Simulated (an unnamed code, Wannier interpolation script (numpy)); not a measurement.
# Fe: cost and accuracy of the Hall conductivities, part 2 of 3

Cheaper and tighter settings are run for Fe. Which results move, and what do they cost?

unnamed code; PBEsol, plane waves, spinors with spin–orbit coupling; Wannier interpolation.

So far. Step 5 (SCF on spinors, the unnamed code): The run ends ferromagnetic, in the typed pattern. Step 5 (SCF on spinors, the unnamed code): Against the run before, the free energy moves by -960 meV an atom.

**7. Sums over the zone**

Level of this step: Wannier interpolation of PBEsol plane-wave DFT on spinors with spin-orbit coupling, norm-conserving fully relativistic potentials; rigid bands, intrinsic parts; majority spin along the axis (Wannier interpolation script (numpy)).

The script again builds its own model from the overlaps and sums it.

Contents of berry.in:

```
seed = w
model = projections
fermi_energy = 19.47036
temperature = 300
threads = 2
electrons = 16
moments = -0.000 0.000 2.300  0.000 0.000 2.301
meshes = 12 12 8  30 30 20  42 42 28
reduce_mesh = true
outer_window = 10.41 67.07
frozen_window = 10.41 22.47
subspace_iterations = 15
spread_steps = 150
start = atomic
l_leaves_out = 3 4  # p shells of the metals
broadening = 0.1
plane = -0.0 -0.5 -0.5  0 1 0  0 0 1
plane_points = 61
node_window = 0.2
node_mesh = 14
tight_binding_limit = true
bands_file = bands.tsv
path = 0 0 0  -0.5 0.5 0  -0.28246143 0.71753857 0  0.28246143 0.28246143 1  0 0 1  -0.29122119 0.29122119 1
check_window = 1.5
```

Launch:

```bash
> python berry.py berry.in
```

Numbers of over 12 decimals in the logs are rounded to 6 here.

Output:

```text
Wannier interpolation of Berry-phase quantities

 bands 86, functions 36, k-points 144 (6 6 4), neighbours 8
 states in the outer window: 52 to 69; frozen: 20 to 24
 subspace: Omega_I = 21.4343 A^2 after 15 iterations; least singular value of the projections 6.04e-02; spread descent 19 steps; share on the trial orbitals 0.9907
 total spread 34.9535 A^2
   n      centre (A)                     spread (A^2)
   1    1.7001    0.0000    1.8549     1.3959
   2    1.7001    0.0000    1.8549     1.4285
   3    0.0000    0.0000    0.0000     1.3959
   4    0.0000    0.0000    0.0000     1.4285
   5    1.7001    0.0000    1.8549     1.6123
   6    1.7001    0.0000    1.8549     1.6752
[...]
sums are averaged over 8 operations of the point group (4 with time reversal)
 Fermi level of the model for 16 electrons at 300 K: 19.4653 eV (-5 meV from the typed one)

 bands on the path within 1.5 eV of the Fermi level: miss against the run's own, r.m.s. 14.4 meV, largest 136 meV (1303 levels)
 model ready after 16 s

 anomalous Hall conductivity at the Fermi level (S/cm)
   mesh            T = 0: yz          zx          xy    |  T: yz          zx          xy       seconds   points summed
   12   12    8          0.0         0.0     -1017.2  |         0.0         0.0     -1265.2       1.8      1152
   30   30   20          0.0         0.0     -1249.9  |         0.0         0.0     -1433.4       5.8      3888
   42   42   28          0.0         0.0     -1393.9  |         0.0         0.0     -1431.7      13.2      9216
 mesh 12 12 8: spin Hall z:xy x:yz y:zx    -253.4    1766.0     800.3; orbital    2217.8    1748.5    2612.6; Nernst   0.000   0.000  -4.088
 mesh 30 30 20: spin Hall z:xy x:yz y:zx    -299.7    1790.6     368.3; orbital    2126.4    1699.4    2530.1; Nernst   0.000   0.000  -2.700
 mesh 42 42 28: spin Hall z:xy x:yz y:zx    -274.7    1877.8     487.6; orbital    2120.0    1610.4    2499.6; Nernst   0.000   0.000  -3.185
 without the off-diagonal position elements, mesh 30 30 20, at T:         0.0         0.0     -1428.8
 largest part removed by the averaging on the shifted mesh 12 12 8 (noise of model and mesh): ahc 13, shc 809, ohc 135

 at the Fermi level, T = 300 K: states below 15.999, density of states 2.231 /eV a cell
 anomalous Nernst conductivity yz zx xy (A/(m K)):     0.000     0.000    -3.185
 plasma energies xx yy zz (eV):    6.025    6.059    6.046
 spin moment of the model (muB):    0.000    0.000    4.626
 orbital moment about the atoms (muB):   0.0000   0.0000   0.1246
 spin Hall conductivity ((hbar/e) S/cm); rows current, columns field
   x         0.0        0.0        0.0
             0.0        0.0     1877.8
             0.0     -523.6        0.0
   y         0.0        0.0    -1423.9
             0.0        0.0        0.0
           487.6        0.0        0.0
   z         0.0     -274.7        0.0
           277.0        0.0        0.0
             0.0        0.0        0.0
 orbital (atom-centred) Hall conductivity ((hbar/e) S/cm); rows current, columns field
   x         0.0        0.0        0.0
             0.0        0.0     1610.4
             0.0    -2474.8        0.0
   y         0.0        0.0    -1687.6
             0.0        0.0        0.0
          2499.6        0.0        0.0
   z         0.0     2120.0        0.0
         -2274.9        0.0        0.0
             0.0        0.0        0.0
[...]
curvature map on 61 x 61 points: largest |Omega| x y z (A^2)       49.8       48.6      258.3

 touching points of neighbouring bands within 0.2 eV: 40 found (6 s; the search isn't exhaustive)
    k (fractional)              lower band  E-EF (eV)  Chern number
  -0.3191   0.4894  -0.5000       15      -0.025 line or unresolved
   0.4894  -0.3191  -0.5000       15      -0.025 line or unresolved
  -0.4895   0.3167  -0.5000       15      -0.030 line or unresolved
   0.3167  -0.4895  -0.5000       15      -0.030 line or unresolved
   0.0137  -0.4883  -0.4203       15      -0.137 line or unresolved
  -0.4883   0.0137  -0.4203       15      -0.137 line or unresolved
  -0.4178   0.3772  -0.2768       15       0.050 line or unresolved
   0.3772  -0.4178  -0.2768       15       0.050 line or unresolved
   0.0049  -0.4880   0.4585       15      -0.008 line or unresolved
  -0.4880   0.0049   0.4585       15      -0.008 line or unresolved
  -0.4855  -0.0010  -0.4916       16       0.039 line or unresolved
  -0.0010  -0.4855  -0.4916       16       0.039 line or unresolved
  -0.4287  -0.3469  -0.0545       13      -0.192 line or unresolved
  -0.3469  -0.4287  -0.0545       13      -0.192 line or unresolved
   0.3675   0.2260   0.0000       16       0.022 line or unresolved
   0.2260   0.3675   0.0000       16       0.022 line or unresolved
   0.3692  -0.4919   0.1749       13       0.100 line or unresolved
  -0.4919   0.3692   0.1749       13       0.100 line or unresolved
   0.4758  -0.0136   0.5000       15      -0.009 line or unresolved
  -0.0136   0.4758  -0.5000       15      -0.009 line or unresolved
   0.0871   0.0655  -0.0527       15      -0.028 line or unresolved
  -0.1353  -0.1998   0.0863       16      -0.117 line or unresolved
  -0.1998  -0.1353   0.0863       16      -0.117 line or unresolved
   0.3736  -0.4944  -0.1867       13       0.124 line or unresolved
  -0.4944   0.3736  -0.1867       13       0.124 line or unresolved
  -0.1333  -0.0624   0.0042       17       0.197 line or unresolved
  -0.0624  -0.1333   0.0042       17       0.197 line or unresolved
   0.4238   0.4512  -0.2879       13       0.035 line or unresolved
   0.0768   0.0779   0.1630       17       0.184 line or unresolved
   0.0910  -0.1319   0.1541       16      -0.108 line or unresolved
  -0.1319   0.0910   0.1541       16      -0.108 line or unresolved
   0.0098  -0.0506   0.0828       15       0.013 line or unresolved
  -0.0506   0.0098   0.0828       15       0.013 line or unresolved
   0.4424   0.4388   0.2920       13       0.023 line or unresolved
  -0.2047   0.1504   0.0906       16      -0.044 line or unresolved
   0.1504  -0.2047   0.0906       16      -0.044 line or unresolved
   0.1474   0.0184   0.1509       16      -0.105 line or unresolved
   0.0184   0.1474   0.1509       16      -0.105 line or unresolved
   0.0840  -0.1319   0.0000       16       0.048 line or unresolved
  -0.1319   0.0840   0.0000       16       0.048 line or unresolved

 done after 53 s
```

The job ended after 54 s (2 threads of Arm Neoverse V1, shared host; peak memory 0.69 GiB).

The model follows the run's bands within 1.5 eV of the Fermi energy to 14 meV r.m.s. and 136 meV at worst, inside the 50 and 400 meV that were set as limits.

On the meshes from coarse to fine the Hall conductivity along the spin axis at 300 K reads -1265, -1433 and -1432 S/cm. The last step changes it by under 1 %.

On the meshes from coarse to fine the spin Hall component z:xy at 300 K reads -253, -300 and -275 (hbar/e) S/cm. The last step changes it by about 9 %.

**8. Self-consistent run, the unnamed code**

The chain is run anew with the cutoff, the self-consistent mesh, the Wannier mesh and the top of the frozen window raised together, so their effects aren't told apart.

Starting order: parallel moments, majority spin along (0.00, 0.00, 1.00).

Contents of input.yaml:

```yaml
crystal:
  lattice:
    - [1.7000753688, -1.7262356591, 0.0]
    - [1.7000753688, 1.7262356591, 0.0]
    - [0.0, 0.0, 3.7097032485]
  atoms:
    - { symbol: Fe, position: [0.5, 0.5, 0.5], spin: 2.8, spin_axis: [0.0, 0.0, 1.0] }
    - { symbol: Fe, position: [0.0, 0.0, 0.0], spin: 2.8, spin_axis: [0.0, 0.0, 1.0] }
kpoints:
  mp_grid: { grid: [11, 11, 7] }
  band_path:
    path:
      - [0.0, 0.0, 0.0]
      - [-0.5, 0.5, 0.0]
      - [-0.2824614287, 0.7175385713, 0.0]
      - [0.2824614287, 0.2824614287, 1.0]
      - [0.0, 0.0, 1.0]
      - [-0.2912211874, 0.2912211874, 1.0]
    npoints: 15
scf:
  occupations: { method: fermi_dirac, width: 0.05 }
  n_extra_bands: 22
  max_iter: 120
hamiltonian:
  xc: pbesol
  pseudopotentials: { kind: nc_fr }
magnetization:
  noncollinear: true
  spin_orbit: true
basis:
  ecutwfc: 1220.0
output:
  write_bands: true
  eigenvalues: true
checkpoint:
  write: ck
```

Launch:

```bash
> dft run input.yaml --threads 2 --pin off --max-ram 5120MiB --backend cpu --events-out ev --progress --plain --runs-dir out
```

Output:

```text
[...]
Crystal: 2 atoms, lattice volume = 21.774 Å³
Basis set: ecut = 1220 eV, 2129 PW (Γ)
Bands: 54, of which v1, the nominal top of the filled ones, is band 32 counted from 1 (31 counted from 0)
Symmetry: 8 space group operations + 8 with time reversal
[...]
k-points: 144 of 847 (time reversal used)
[...]
k-point 0: bands = [... 28 lower, 19.0716, 19.4534, 19.4593, 19.5723, 19.6130, 20.5220, 20.9393, 21.2062, ... 18 higher]
  k-point 1: bands = [... 28 lower, 19.0381, 19.3097, 19.4206, 19.5623, 19.7099, 19.9919, 20.3773, 20.5491, ... 18 higher]
  k-point 2: bands = [... 28 lower, 18.5404, 18.9276, 18.9459, 19.0222, 19.5295, 19.8632, 19.9899, 19.9932, ... 18 higher]
  k-point 143: bands = [... 28 lower, 18.4495, 18.6263, 19.8591, 19.8733, 20.7062, 20.7276, 22.1160, 22.1271, ... 18 higher]
[key lines of the parts left out:]
SCF converged after 13 iterations
Magnetization: |M| = 4.5856 μB,  M = (+0.0000, -0.0000, +4.5856) μB
Free energy (F): -6813.527266 eV
Fermi energy:    19.468731 eV
```

Elapsed: 2.7 min, on 2 threads; peak memory 1.1 GiB.

Numbers from this step:

- Fermi energy: 19.47 eV
- magnetization: 4.586 μB

The run ends ferromagnetic, in the typed pattern.

Against the run before, the free energy moves by -172 meV an atom.

**9. Overlaps and projections**

The Wannier step is made anew for this run.

Trial orbitals: Fe 4s, Fe 4p and Fe 3d (36 spinor functions). The windows are counted from the Fermi energy of the run before: outer to 48.0 eV above it, frozen to 4.0 eV.

input.yaml, the sections that differ from step 8:

```yaml
kpoints:
  mp_grid: { grid: [11, 11, 7] }
checkpoint:
  read: ck
  post_process_only: true
output:
  wannier:
    kmesh: [7, 7, 5]
    projections:
      - { species: Fe, l: s, shell: 4 }
      - { species: Fe, l: p, shell: 4 }
      - { species: Fe, l: d, shell: 3 }
    seedname: w
    disentanglement:
      window: [10.41, 67.47]
      frozen_window: [10.41, 23.47]
      conv_tol: 1.0e-07
      mix: 1.0
    minimise: true
    conv_tol: 1.0e-05
    max_iter: 1500
    write_tb: true
    ahc: { kmesh: [21, 21, 15], sigma_tolerance_s_per_cm: 50.0 }
# crystal, scf, hamiltonian, magnetization, basis: as in step 8
```

Output:

```text
[...]
Fe: the file doesn't list 4p, so it is added from the neutral free atom
[...]
Crystal: 2 atoms, lattice volume = 21.774 Å³
Basis set: ecut = 1220 eV, 2129 PW (Γ)
Bands: 54, of which v1, the nominal top of the filled ones, is band 32 counted from 1 (31 counted from 0)
Symmetry: 8 space group operations + 8 with time reversal
[...]
k-points: 144 of 847 (time reversal used)
[...]
k-point 0: bands = [... 28 lower, 19.0716, 19.4534, 19.4593, 19.5723, 19.6130, 20.5220, 20.9393, 21.2062, ... 18 higher]
  k-point 1: bands = [... 28 lower, 19.0381, 19.3097, 19.4206, 19.5623, 19.7099, 19.9919, 20.3773, 20.5491, ... 18 higher]
  k-point 2: bands = [... 28 lower, 18.5404, 18.9276, 18.9459, 19.0222, 19.5295, 19.8632, 19.9899, 19.9932, ... 18 higher]
  k-point 143: bands = [... 28 lower, 18.4495, 18.6263, 19.8591, 19.8733, 20.7062, 20.7276, 22.1160, 22.1271, ... 18 higher]
[...]
[key lines of the parts left out:]
Magnetization: |M| = 4.5856 μB,  M = (-0.0000, +0.0000, +4.5856) μB
Free energy (F): -6813.527266 eV
Fermi energy:    19.468731 eV
```

Elapsed: 20 min, on 2 threads; peak memory 3.4 GiB.

This step gave:

- gauge-invariant spread: 21.65 Å²
- total spread: 27.64 Å²
- line searches of the spread: 63
- subspace iterations: 68
- mean miss of frozen states between mesh points: 0.003962 eV

The run warns that some states missed the solver's threshold; the test on the path below shows whether that reached the model.

[end of part 2 of 3]

[Logs and program files are shortened in this print: banners, set-up blocks, solver, clock and traceback lines can be left out without a mark of their own.]

[Logs are printed without paths, hosts, clocks, repeated set-up lines and the standing remarks that a program may print on its own settings, such as how far it seeks lower states.]

[Hosts, paths, dates, database ids (printed as entryN), source tags and the programs' standing remarks are cut or masked in the printed files.]

[Where a cell is said to come from a database of computed structures, the database is the Materials Project.]

[Lattice constants of own cells that a recipe calls measured were typed without a cited source.]
